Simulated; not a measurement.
## Tc of LaC2 (I4/mmm) from its phonons

Aim: the phonon-mediated transition temperature of LaC2 (I4/mmm) at ambient pressure, over a range of μ*. The cell shown first is a relaxed one, from steps not shown here.

Main program and level: unnamed code; DFT LDA, scalar-relativistic, plane waves, PAW, in the first sound run; inputs show where later runs differ.

**Measured values to reproduce.**

For LaC2 (bulk crystal), “Superconductivity in La3Pt4” (2012, arxiv:1210.4624) quotes earlier work: superconducting transition temperature (literature Tc) 1.6 K.

## (1) The cell after earlier relaxation steps

Symmetry: I4/mmm, No. 139, tetragonal system. The conventional cell has a = 3.860 Å, b = 3.860 Å, c = 6.495 Å, α = 90.00°, β = 90.00°, γ = 90.00°. Nearest to La lie 10 C at 2.61 to 2.80 Å. C has 1 C at 1.28 Å and 5 La at 2.61 to 2.80 Å nearest. Farther neighbours are not listed.

## (2) Electron–phonon run: LDA at its own relaxed cell

The run that gives the couplings also evaluates McMillan's and Allen and Dynes's formulas and, where asked, the Eliashberg equations, over a range of μ*.

input.yaml

```yaml
crystal:
  lattice:
    - [-1.9300136535, 1.9300136535, 3.247352677]
    - [1.9300136535, -1.9300136535, 3.247352677]
    - [1.9300136535, 1.9300136535, -3.247352677]
  atoms:
    - { symbol: La, position: [0.0, 0.0, 0.0] }
    - { symbol: C, position: [0.4011082156, 0.4011082156, 0.0] }
    - { symbol: C, position: [0.5988917844, 0.5988917844, 0.0] }
kpoints:
  mp_grid: { grid: [9, 9, 9] }
hamiltonian:
  xc: lda
scf:
  occupations: { method: methfessel_paxton, width: 0.2 }
output:
  eigenvalues: true
phonons:
  method: dfpt
  qmesh: [3, 3, 3]
  temperatures: { t_max: 1000, t_step: 50 }
  qpath:
    path:
      - [[0.0, 0.0, 0.0], [0.0, 0.0, 0.5], [0.25, 0.25, 0.25], [0.0, 0.5, 0.0], [0.0, 0.0, 0.0], [0.5, 0.5, -0.5], [0.33830837, 0.66169163, -0.33830837]]
      - [[-0.33830837, 0.33830837, 0.33830837], [0.0, 0.0, 0.0]]
      - [[0.0, 0.0, 0.5], [-0.17661674, 0.17661674, 0.5]]
      - [[0.5, 0.5, -0.17661674], [0.5, 0.5, -0.5]]
    npoints: 10
  electrical_resistivity:
    mesh: [12, 12, 12]
    temperatures: [20.0, 50.0, 80.0, 100.0, 150.0, 200.0, 273.0, 300.0, 400.0, 500.0, 600.0, 800.0]
  superconductivity: { mesh: [12, 12, 12], eliashberg_equations: false }
```

Started as:

```console
dft run input.yaml --threads 8 --pin off --max-ram 16384MiB --backend cpu --events-out ev --progress --plain --runs-dir out
```

Numbers of over 12 decimals in the logs are rounded to 6 here.

Log:

```text
Engine: dft, aarch64-unknown-linux-gnu
Pseudopotentials: kind: paw
Pseudopotential: La, paw, valence charge 11, recommended cutoff 420 eV (normal), La.paw
Pseudopotential: C, paw, valence charge 4, recommended cutoff 420 eV (normal), C.paw
Functional definition: SPW92
  exchange = slater_x
  correlation = pw_c
Crystal: 3 atoms, lattice volume = 48.385 Å³
Basis set: ecut = 420 eV, 943 PW (Γ), exchange–correlation on 60×60×60 points (8 copies of the dense FFT grid, shifted against one another)
Bands: 14, of which v1, the nominal top of the filled ones, is band 10 counted from 1 (9 counted from 0)
Symmetry: 16 space group operations
k-points: 75 of 729
Non-local potential: La, projectors of the file, l = 0: 3, l = 1: 2, l = 2: 2, l = 3: 3
Non-local potential: C, projectors of the file, l = 0: 2, l = 1: 2, l = 2: 1
PAW form: soft (Blöchl's): semilocal exchange-correlation on the pseudo side does not see the compensation charge
PAW frozen core: La, regenerated for the run's functional, and the local potential with it (the file was generated under x = pbe(κ = 0.804, μ = 0.219515), c = pbe(β = 0.066725))
PAW frozen core: C, regenerated for the run's functional, and the local potential with it (the file was generated under x = pbe(κ = 0.804, μ = 0.219515), c = pbe(β = 0.066725))
PAW one-centre angular grid: La, 590 points (default); XC on 64 Gauss nodes
PAW one-centre angular grid: C, 110 points (default); XC on 64 Gauss nodes
Initial density: superposition of atomic densities (neutral atoms: chi_scale 0, normalization atom), corrected by the library's trained network
Initial wavefunctions: pseudopotential atomic-orbital guess
Functional: x = slater, c = lda
SCF iter   1: F=—  HF=-6562.426529 eV  |F-HF|=—  |Δ(HF+E_count)|=         —  Δρ=5.66e-3  dr2=1.44e-2  ethr=1.77e-3  ⟨swp⟩=4.0  Hψ=4685  notcnv=0
preconditioner: auto → Kerker (q_TF=auto, 2.335 Å⁻¹)  [metal: Δε(μ)=0.023 eV  Ē_g=11.240 eV  σ=0.200 eV  W_gap=0.10  n_scr=14 (ndim 8)  ℏωp=22.0 eV  f_vac=0.000  D(μ)=1.20/eV (n_scr^D=10)]
SCF iter   2: F=—  HF=-6562.422101 eV  |F-HF|=—  |Δ(HF+E_count)|=   4.43e-3  S|Δr|=    0.00e0  Δρ=2.92e-3  dr2=3.33e-3  ethr=7.60e-5  ⟨swp⟩=2.3  Hψ=2174  notcnv=0
SCF iter   3: F=—  HF=-6562.421260 eV  |F-HF|=—  |Δ(HF+E_count)|=   8.41e-4  S|Δr|=    0.00e0  Δρ=6.46e-4  dr2=2.30e-4  ethr=1.75e-5  ⟨swp⟩=2.6  Hψ=1391  notcnv=0  defer=4
SCF iter   4: F=—  HF=-6562.421215 eV  |F-HF|=—  |Δ(HF+E_count)|=   4.46e-5  S|Δr|=    0.00e0  Δρ=1.31e-4  dr2=8.90e-6  ethr=1.21e-6  ⟨swp⟩=2.3  Hψ=1518  notcnv=0  defer=4
SCF iter   5: F=—  HF=-6562.421216 eV  |F-HF|=—  |Δ(HF+E_count)|=   3.84e-8  S|Δr|=    0.00e0  Δρ=2.15e-5  dr2=2.07e-7  ethr=4.69e-8  ⟨swp⟩=2.6  Hψ=1766  notcnv=0  defer=4
SCF iter   6: F=—  HF=-6562.421215 eV  |F-HF|=—  |Δ(HF+E_count)|=   4.00e-7  S|Δr|=    0.00e0  Δρ=3.83e-6  dr2=9.00e-9  ethr=1.09e-9  ⟨swp⟩=2.2  Hψ=1551  notcnv=0  defer=6
SCF iter   7: F=—  HF=-6562.421215 eV  |F-HF|=—  |Δ(HF+E_count)|=  3.03e-10  S|Δr|=    0.00e0  Δρ=8.28e-7  dr2=3.88e-10  ethr=4.74e-11  ⟨swp⟩=2.1  Hψ=1427  notcnv=0  defer=6
SCF iter   8: F=—  HF=-6562.421215 eV  |F-HF|=—  |Δ(HF+E_count)|=  1.73e-11  S|Δr|=    0.00e0  Δρ=2.21e-7  dr2=2.62e-11  ethr=2.04e-12  ⟨swp⟩=2.1  Hψ=1636  notcnv=0  defer=6
SCF iter   9: F=-6562.421215 eV  HF=-6562.421215 eV  |F-HF|=2.73e-12  |Δ(HF+E_count)|=    0.00e0  S|Δr|=    0.00e0  Δρ=4.11e-8  dr2=9.93e-13  ethr=1.00e-12  ⟨swp⟩=7.0  Hψ=5179  notcnv=0
SCF 1 converged in 9 iterations: F = -6562.421215 eV  dr2 = 9.93e-13
  greatest PAW one-centre occupation: 0.973 electrons in one spin orbital (limit 2), on the La atom at site 0 (counted from 0), in its partial waves of l = 0
phonons: the bands overlap, so this run is a metal and interpolates without the dipole-dipole term. If the crystal is really an insulator or semiconductor, its LO-TO splitting is missing
NSCF: frozen V_eff on 75 k-points
NSCF: frozen V_eff on 125 k-points
DFPT response loops at q = (0, 0, 0) (fractional): preconditioner auto → Kerker (q_TF=auto, 2.335 Å⁻¹) (partly filled bands, converged f_vac=0.000); β = 1.00, the filter's whole step (`scf.mixing.beta` (0.50) is not read by the response loops under this deck's `scf.mixing.preconditioner`; to damp them name `kerker` or `kerker_dos`, under which they read `scf.mixing.beta`, and type it under 1.00, their step now; both keys bind the ground state too); Broyden in place of MSR1
NSCF: frozen V_eff on 810 k-points
DFPT response loops at q = (0, 0, 0.333333) (fractional): mixed as the last ones told, above
NSCF: frozen V_eff on 810 k-points
DFPT response loops at q = (0, 0.333333, 0) (fractional): mixed as the last ones told, above
NSCF: frozen V_eff on 1458 k-points
DFPT response loops at q = (0, 0.333333, 0.333333) (fractional): mixed as the last ones told, above
NSCF: frozen V_eff on 450 k-points
DFPT response loops at q = (0.333333, 0.333333, -0.333333) (fractional): mixed as the last ones told, above
NSCF: frozen V_eff on 450 k-points
DFPT response loops at q = (0.333333, -0.333333, 0.333333) (fractional): mixed as the last ones told, above
SCF iter   1: F=—  HF=-6562.426529 eV  |F-HF|=—  |Δ(HF+E_count)|=         —  Δρ=5.66e-3  dr2=1.44e-2  ethr=1.77e-3  ⟨swp⟩=4.0  Hψ=4685  notcnv=0
SCF iter   2: F=—  HF=-6562.422101 eV  |F-HF|=—  |Δ(HF+E_count)|=   4.43e-3  S|Δr|=    0.00e0  Δρ=2.92e-3  dr2=3.33e-3  ethr=7.60e-5  ⟨swp⟩=2.3  Hψ=2174  notcnv=0
SCF iter   3: F=—  HF=-6562.421260 eV  |F-HF|=—  |Δ(HF+E_count)|=   8.41e-4  S|Δr|=    0.00e0  Δρ=6.46e-4  dr2=2.30e-4  ethr=1.75e-5  ⟨swp⟩=2.6  Hψ=1391  notcnv=0  defer=4
SCF iter   4: F=—  HF=-6562.421215 eV  |F-HF|=—  |Δ(HF+E_count)|=   4.46e-5  S|Δr|=    0.00e0  Δρ=1.31e-4  dr2=8.90e-6  ethr=1.21e-6  ⟨swp⟩=2.3  Hψ=1518  notcnv=0  defer=4
SCF iter   5: F=—  HF=-6562.421216 eV  |F-HF|=—  |Δ(HF+E_count)|=   3.84e-8  S|Δr|=    0.00e0  Δρ=2.15e-5  dr2=2.07e-7  ethr=4.69e-8  ⟨swp⟩=2.6  Hψ=1766  notcnv=0  defer=4
SCF iter   6: F=—  HF=-6562.421215 eV  |F-HF|=—  |Δ(HF+E_count)|=   4.00e-7  S|Δr|=    0.00e0  Δρ=3.83e-6  dr2=9.00e-9  ethr=1.09e-9  ⟨swp⟩=2.2  Hψ=1551  notcnv=0  defer=6
SCF iter   7: F=—  HF=-6562.421215 eV  |F-HF|=—  |Δ(HF+E_count)|=  3.03e-10  S|Δr|=    0.00e0  Δρ=8.28e-7  dr2=3.88e-10  ethr=4.74e-11  ⟨swp⟩=2.1  Hψ=1427  notcnv=0  defer=6
SCF iter   8: F=—  HF=-6562.421215 eV  |F-HF|=—  |Δ(HF+E_count)|=  1.73e-11  S|Δr|=    0.00e0  Δρ=2.21e-7  dr2=2.62e-11  ethr=2.04e-12  ⟨swp⟩=2.1  Hψ=1636  notcnv=0  defer=6
SCF iter   9: F=-6562.421215 eV  HF=-6562.421215 eV  |F-HF|=1.82e-12  |Δ(HF+E_count)|=    0.00e0  S|Δr|=    0.00e0  Δρ=4.07e-8  dr2=9.77e-13  ethr=1.00e-12  ⟨swp⟩=2.3  Hψ=2121  notcnv=0
[...]
150.00      6.1772e0              no      7.0186e0      7.0186e0      4.4945e0        6.5571e0          5.7636e0
    200.00      9.5377e0              no      1.0830e1      1.0830e1      6.9537e0        9.9648e0          8.9157e0
    273.00      1.4399e1              no      1.6340e1      1.6340e1      1.0515e1        1.4901e1          1.3476e1
    300.00      1.6161e1              no      1.8337e1      1.8337e1      1.1807e1        1.6699e1          1.5129e1
    400.00      2.2560e1              no      2.5584e1      2.5584e1      1.6512e1        2.3261e1          2.1128e1
    500.00      2.8834e1              no      3.2679e1      3.2679e1      2.1145e1        2.9723e1          2.7000e1
    600.00      3.5029e1              no      3.9674e1      3.9674e1      2.5738e1        3.6124e1          3.2791e1
    800.00      4.7231e1              no      5.3432e1      5.3432e1      3.4829e1        4.8805e1          4.4180e1
  mean free path at 20 K (of a tensor a third of its trace): 11358 nm by what each carries, 7235 by the Fermi surface alone
  Hall coefficient in a weak field at 20 K (a third of the trace): -3.814e-10 m³/C (as a tensor it moves by 21.2 % between the two finest meshes); by each state's relaxation time: -3.811e-10 m³/C; by a constant relaxation time: -2.659e-10 m³/C
  mean free path at 50 K (of a tensor a third of its trace): 247 nm by what each carries, 190 by the Fermi surface alone
  Hall coefficient in a weak field at 50 K (a third of the trace): -3.160e-10 m³/C (as a tensor it moves by 2.5 % between the two finest meshes); by each state's relaxation time: -3.022e-10 m³/C; by a constant relaxation time: -2.660e-10 m³/C
  mean free path at 80 K (of a tensor a third of its trace): 77.0 nm by what each carries, 64.7 by the Fermi surface alone
  Hall coefficient in a weak field at 80 K (a third of the trace): -2.968e-10 m³/C (as a tensor it moves by 2.3 % between the two finest meshes); by each state's relaxation time: -2.835e-10 m³/C; by a constant relaxation time: -2.659e-10 m³/C
  mean free path at 100 K (of a tensor a third of its trace): 49.4 nm by what each carries, 42.2 by the Fermi surface alone
  Hall coefficient in a weak field at 100 K (a third of the trace): -2.914e-10 m³/C (as a tensor it moves by 1.9 % between the two finest meshes); by each state's relaxation time: -2.783e-10 m³/C; by a constant relaxation time: -2.657e-10 m³/C
  mean free path at 150 K (of a tensor a third of its trace): 24.1 nm by what each carries, 20.9 by the Fermi surface alone
  Hall coefficient in a weak field at 150 K (a third of the trace): -2.832e-10 m³/C (as a tensor it moves by 1.8 % between the two finest meshes); by each state's relaxation time: -2.704e-10 m³/C; by a constant relaxation time: -2.653e-10 m³/C
  mean free path at 200 K (of a tensor a third of its trace): 15.4 nm by what each carries, 13.5 by the Fermi surface alone
  Hall coefficient in a weak field at 200 K (a third of the trace): -2.781e-10 m³/C (as a tensor it moves by 2.2 % between the two finest meshes); by each state's relaxation time: -2.657e-10 m³/C; by a constant relaxation time: -2.651e-10 m³/C
  mean free path at 273 K (of a tensor a third of its trace): 10.2 nm by what each carries, 8.97 by the Fermi surface alone
  Hall coefficient in a weak field at 273 K (a third of the trace): -2.747e-10 m³/C (as a tensor it moves by 2.7 % between the two finest meshes); by each state's relaxation time: -2.626e-10 m³/C; by a constant relaxation time: -2.651e-10 m³/C
  mean free path at 300 K (of a tensor a third of its trace): 9.04 nm by what each carries, 7.99 by the Fermi surface alone
  Hall coefficient in a weak field at 300 K (a third of the trace): -2.742e-10 m³/C (as a tensor it moves by 2.8 % between the two finest meshes); by each state's relaxation time: -2.621e-10 m³/C; by a constant relaxation time: -2.652e-10 m³/C
  mean free path at 400 K (of a tensor a third of its trace): 6.46 nm by what each carries, 5.72 by the Fermi surface alone
  Hall coefficient in a weak field at 400 K (a third of the trace): -2.735e-10 m³/C (as a tensor it moves by 3.0 % between the two finest meshes); by each state's relaxation time: -2.617e-10 m³/C; by a constant relaxation time: -2.654e-10 m³/C
  mean free path at 500 K (of a tensor a third of its trace): 5.06 nm by what each carries, 4.48 by the Fermi surface alone
  Hall coefficient in a weak field at 500 K (a third of the trace): -2.738e-10 m³/C (as a tensor it moves by 3.2 % between the two finest meshes); by each state's relaxation time: -2.622e-10 m³/C; by a constant relaxation time: -2.656e-10 m³/C
  mean free path at 600 K (of a tensor a third of its trace): 4.17 nm by what each carries, 3.68 by the Fermi surface alone
  Hall coefficient in a weak field at 600 K (a third of the trace): -2.745e-10 m³/C (as a tensor it moves by 3.4 % between the two finest meshes); by each state's relaxation time: -2.633e-10 m³/C; by a constant relaxation time: -2.659e-10 m³/C
  mean free path at 800 K (of a tensor a third of its trace): 3.11 nm by what each carries, 2.73 by the Fermi surface alone
  Hall coefficient in a weak field at 800 K (a third of the trace): -2.769e-10 m³/C (as a tensor it moves by 4.2 % between the two finest meshes); by each state's relaxation time: -2.663e-10 m³/C; by a constant relaxation time: -2.666e-10 m³/C
  the resistivity times a path that all electrons share, by the Fermi surface of the deck's mesh alone (a third of the trace): 1.281e-15 Ω·m²
  not converged in the mesh (λ; λ_tr; the resistivity at 20 K by 98.81 %; the resistivity at 50 K by 49.04 %; the resistivity at 80 K by 41.86 %; the resistivity at 100 K by 40.18 %; the resistivity at 150 K by 38.41 %; the resistivity at 200 K by 37.86 %; the resistivity at 273 K by 37.80 %; the resistivity at 300 K by 37.88 %; the resistivity at 400 K by 38.27 %; the resistivity at 500 K by 38.54 %; the resistivity [...]
  vibrations of 27 cells: unjudged by the run; compare a larger repeat
  the changes of the potential over all sites missed a rigid shift's by 0.00 % (the site terms' by 0.01 %)
--- Superconductivity: potentials and phonons of a 3×3×3 supercell ---
  pairing by harmonic phonons, in the closed forms alone; spin fluctuations are left out, and so is spin–orbit coupling
           mesh         λ    ħω_log (meV)  μ* declared at (meV)
       12×12×12    0.4838          21.413               42.718
          6×6×6    0.5696          21.211               42.960
          3×3×3    0.3658          24.801               44.591
  λ by the species' shares of the modes' patterns: La 0.2421, C 0.2417
  transition temperature on the deck's mesh (K), isotropic and anisotropic, restricted to the Fermi surface (FSR) and over the full bandwidth (FBW), and the last with the density of states resolved in a narrower window:
        μ*   McMillan   Allen–Dynes      iso. FSR      iso. FBW    aniso. FSR    aniso. FBW  narrow window
      0.08      3.561         3.658             -             -             -             -              -
      0.10      2.642         2.706             -             -             -             -              -
      0.12      1.869         1.911             -             -             -             -              -
      0.13      1.539         1.572             -             -             -             -              -
      0.14      1.246         1.271             -             -             -             -              -
      0.16      0.770         0.784             -             -             -             -              -
      0.20      0.210         0.213             -             -             -             -              -
  not judged without the Eliashberg equations: between neighbouring meshes, the two finest first, λ moves by 17.74 % and 35.78 %
  vibrations of 27 cells: unjudged by the run; compare a larger repeat
  the changes of the potential over all sites missed a rigid shift's by 0.00 % (the site terms' by 0.01 %)
[key lines of the parts left out:]
SCF converged after 9 iterations
Free energy (F): -6562.421215 eV
Fermi energy:    10.710540 eV
```

It took 6.3 min on 8 threads of Arm Neoverse V1, shared host; peak memory 4.6 GiB; 49 min of CPU time.

In the SCF lines HF is the Harris–Foulkes energy and dr2 the Hartree energy of the density residual, in eV; the loop may stop once dr2 is under the threshold and the program's other checks hold. Hψ counts applications of the Hamiltonian.

This step gave:

```
volume per atom                                                                : 16.13 Å³
metallic on mesh                                                               : yes
gap on the k-mesh                                                              : 0 eV
zero point energy                                                              : 0.2216 eV/cell
share of imaginary modes in the plain interpolation between solved wavevectors : 0
highest frequency, solved or plainly interpolated                              : 1686 cm⁻¹
Debye temperature (second moment)                                              : 1114 K
resistivity at 300 K                                                           : 16.16 μΩ cm, mean of the axes
coupling constant λ                                                            : 0.4838
density of states at the Fermi level                                           : 0.5184 states/eV a spin and cell
log mean phonon energy ħω_log                                                  : 21.41 meV
transport coupling constant λ_tr                                               : 0.5109, 0.5109, 0.4569 (xx, yy, zz)
Drude plasma energy                                                            : 5.327, 5.327, 6.296 eV (xx, yy, zz)
resistivity times mean free path                                               : 14.23, 14.23, 9.973 × 10⁻¹⁶ Ω m² (xx, yy, zz)
second-moment phonon energy ħω₂                                                : 42.72 meV
```

Transition temperatures:

```
  μ*  McMillan Tc (K)  Allen–Dynes Tc (K)
0.08             3.56                3.66
 0.1             2.64                2.71
0.12             1.87                1.91
0.13             1.54                1.57
0.14             1.25                1.27
0.16             0.77               0.784
 0.2             0.21               0.213
```

(Part 1 of 3 ends here.)

[Logs are printed without paths, hosts, clocks, repeated set-up lines and the standing remarks that a program may print on its own settings, such as how far it seeks lower states.]

[Hosts, paths, dates, database ids (printed as entryN), source tags and the programs' standing remarks are cut or masked in the printed files.]
